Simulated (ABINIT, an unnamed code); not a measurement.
# How the form of the self-energy moves the gap of GeAs (P-1), part 2 of 2

How much does the gap of GeAs (P-1) depend on the approximation to the self-energy?

ABINIT 10.8.3; LDA and many-body steps on it, plane waves. Known limits of the many-body steps: not at the basis limit; no spin-orbit coupling; coarse k mesh.

So far. Step 4 (G0W0, Godby-Needs plasmon pole): The gap on the mesh goes from 1.80 eV to 2.34 eV, a correction of +0.54 eV. Step 5 (G0W0, Hybertsen-Louie plasmon pole): Against G0W0 in ABINIT (4×1×1 mesh, 201 bands, screening to 98 eV, Godby-Needs plasmon pole), the gap moves by −0.062 eV.

## (6) G0W0, von der Linden-Horsch plasmon pole

Level of this step: G0W0 on LDA, plane waves, norm-conserving pseudopotentials (ABINIT).

Input file run.abi:

```
acell 3*1.0 Angstrom
rprim 
  3.787645495100 0.000000000000 -0.000000000000
  1.887995809900 8.255330225300 -0.000000000000
  0.004395107100 2.585359064700 9.476720367000
ntypat 2
znucl 32 33
natom 12
typat 1 1 1 1 1 1 2 2 2 2 2 2
xred 
  0.260120580000 0.479682530000 0.209101050000
  0.739879420000 0.520317470000 0.790898950000
  0.368224670000 0.261565110000 0.080830180000
  0.631775330000 0.738434890000 0.919169820000
  0.931813580000 0.135015620000 0.409409910000
  0.068186420000 0.864984380000 0.590590090000
  0.662321930000 0.675741020000 0.177518430000
  0.337678070000 0.324258980000 0.822481570000
  0.960767890000 0.074929880000 0.174375210000
  0.039232110000 0.925070120000 0.825624790000
  0.346341840000 0.306570800000 0.453004340000
  0.653658160000 0.693429200000 0.546995660000
pp_dirpath "pseudos"
pseudos "Ge.upf, As.upf"
ecut 56
ngkpt 4 1 1
nshiftk 1
shiftk 0 0 0
kptopt 1
chksymbreak 0
istwfk *1
occopt 1
irdwfk 1
optdriver 4
nband 201
gwcalctyp 0
ecutsigx 56
symsigma 1
nkptgw 2
kptgw 
  0.2500000000 0.0000000000 0.0000000000
  0.0000000000 0.0000000000 0.0000000000
bdgw 
  134 137
  134 137
ecuteps 3.6
irdscr 1
ppmodel 3
indata_prefix "in"
outdata_prefix "out"
tmpdata_prefix "tmp"
```

Run with:

```
$ OMP_NUM_THREADS=1 mpirun -n 4 abinit run.abi > log
```

Numbers of over 12 decimals in the logs are rounded to 6 here.

Output:

```text
.Version 10.8.3 of ABINIT. v10.8.2 released Aug 2026.

 Symmetries : space group P-1 (#  2); Bravais aP (primitive triclinic)
[... echo of the input left out ...]
== DATASET  1 ==================================================================
-   mpi_nproc: 4, omp_nthreads: 1 (-1 if OMP is not activated)

--- !DatasetInfo
iteration_state: {dtset: 1, }
dimensions: {natom: 12, nkpt: 3, mband: 201, nsppol: 1, nspinor: 1, nspden: 1, mpw: 40054, }
cutoff_energies: {ecut:  56.0, pawecutdg:  -1.0, }
[...]
Band     E0 <VxcDFT>   SigX SigC(E0)      Z dSigC/dE  Sig(E)    E-E0       E
[...]
136   5.852 -12.120  -7.993  -2.637   0.895  -0.118 -10.787   1.333   7.186
      137   6.260 -12.373  -8.008  -2.763   0.895  -0.117 -10.939   1.434   7.694

== END DATASET(S) ==============================================================
================================================================================

 -outvars: echo values of variables after computation  --------
           etotal      0.0000000000E+00
            nband         201
             nkpt           3
          spgroup           2
 [... the other variables as echoed above ...]

 Calculation completed.
```

This step gave:

| Quantity | Value |
| --- | --- |
| G0W0 gap on the points computed | 2.371 eV |
| starting gap on the mesh | 1.795 eV |
| k of the valence top | 0, 0, 0 |
| k of the conduction bottom | 0, 0, 0 |
| least direct G0W0 gap on the computed points | 2.371 eV |

Against G0W0 in ABINIT (4×1×1 mesh, 201 bands, screening to 98 eV, Godby-Needs plasmon pole), the gap moves by +0.035 eV.

## (7) One-shot Hartree-Fock

This step: one-shot Hartree-Fock on LDA, plane waves, norm-conserving pseudopotentials.

run.abi, as its differences from that of step 6:

```diff
@@ -34,4 +34,4 @@
 optdriver 4
-nband 201
-gwcalctyp 0
+nband 139
+gwcalctyp 5
 ecutsigx 56
@@ -45,5 +45,4 @@
   134 137
-ecuteps 3.6
-irdscr 1
-ppmodel 3
+ixc_sigma 40
+fftgw 31
 indata_prefix "in"
```

Output:

```text
.Version 10.8.3 of ABINIT. v10.8.2 released Aug 2026.

 Symmetries : space group P-1 (#  2); Bravais aP (primitive triclinic)
[... echo of the input left out ...]
== DATASET  1 ==================================================================
-   mpi_nproc: 4, omp_nthreads: 1 (-1 if OMP is not activated)

--- !DatasetInfo
iteration_state: {dtset: 1, }
dimensions: {natom: 12, nkpt: 3, mband: 139, nsppol: 1, nspinor: 1, nspden: 1, mpw: 40054, }
cutoff_energies: {ecut:  56.0, pawecutdg:  -1.0, }
[...]
Band     E0 <VxcDFT>   SigX SigC(E0)      Z dSigC/dE  Sig(E)    E-E0       E
[...]
136   5.852 -12.120  -7.993   0.000   1.000   0.000  -7.993   4.127   9.979
      137   6.260 -12.373  -8.008   0.000   1.000   0.000  -8.008   4.365  10.625

== END DATASET(S) ==============================================================
================================================================================

 -outvars: echo values of variables after computation  --------
           etotal      0.0000000000E+00
            nband         139
             nkpt           3
          spgroup           2
 [... the other variables as echoed above ...]

 Calculation completed.
```

Numbers from this step:

```yaml
quasiparticle_gap_on_the_points_computed: 7.258 eV
starting_gap_on_the_mesh: 1.795 eV
k_of_the_valence_top: 0, 0, 0
k_of_the_conduction_bottom: 0, 0, 0
least_direct_quasiparticle_gap_on_the_computed_points: 7.258 eV
```

Against G0W0 in ABINIT (4×1×1 mesh, 201 bands, screening to 98 eV, Godby-Needs plasmon pole), the gap moves by +4.922 eV.

## (8) The runs together

```
                                     run   mesh  bands  screening cutoff (eV)  DFT gap (eV)  gap on the mesh (eV)  direct (eV)  ε∞ used
          G0W0, Godby-Needs plasmon pole  4×1×1    201                     98         1.795                 2.336        2.336    10.38
      G0W0, Hybertsen-Louie plasmon pole  4×1×1    201                     98         1.795                 2.274        2.274    10.38
G0W0, von der Linden-Horsch plasmon pole  4×1×1    201                     98         1.795                 2.371        2.371    10.38
                   one-shot Hartree-Fock  4×1×1      -                      -         1.795                 7.258        7.258        -
```

## (9) What came out

```
G0W0, Godby-Needs plasmon pole           : 2.336 eV
G0W0, Hybertsen-Louie plasmon pole       : 2.274 eV
G0W0, von der Linden-Horsch plasmon pole : 2.371 eV
one-shot Hartree-Fock                    : 7.258 eV
known limits                             : not at the basis limit; no spin-orbit coupling; coarse k mesh
```

**Reading.** G0W0, Hybertsen-Louie plasmon pole: −0.062 eV against G0W0, Godby-Needs plasmon pole. G0W0, von der Linden-Horsch plasmon pole: +0.035 eV against G0W0, Godby-Needs plasmon pole. One-shot Hartree-Fock: +4.922 eV against G0W0, Godby-Needs plasmon pole. Bare exchange alone opens the gap to 7.26 eV; against G0W0, correlation takes back 4.92 eV. Bands and cutoff are finite, so the gap is not at the basis limit. The miss can reach some tenths of an eV and take either sign; the mesh is an error of its own. In the G0W0 runs levels were corrected at 2 k points alone, so a gap called «on the mesh» is the least over those, and an edge elsewhere would be missed. A denser mesh or path gives a starting gap of 0.45 eV: the GW mesh misses a band edge, so its gaps are not the fundamental one. The 4×1×1 mesh is coarse for this cell, which bears on the long-range parts of exchange and screening. The many-body steps are scalar-relativistic: spin-orbit coupling is not in them.

[Paths, hosts, dates, memory and timing lines, banners, echoed tables and standing remarks are left out of the program output.]

[Logs are printed without paths, hosts, clocks, repeated set-up lines and the standing remarks that a program may print on its own settings, such as how far it seeks lower states.]

[Runs of the session that timed out or met a known fault of the program may be left out.]

[Hosts, paths, dates, database ids (printed as entryN), source tags and the programs' standing remarks are cut or masked in the printed files.]

[G0W0 gaps are taken among the corrected bands and points alone; a level outside them can change the order at an edge.]

[Where the unnamed code stands beside ABINIT at settings called matched, ABINIT's density can come from a denser mesh and the files from another edition; pairs whose starting gaps differed by over 0.03 eV were left out, so agreement reads better than it is.]
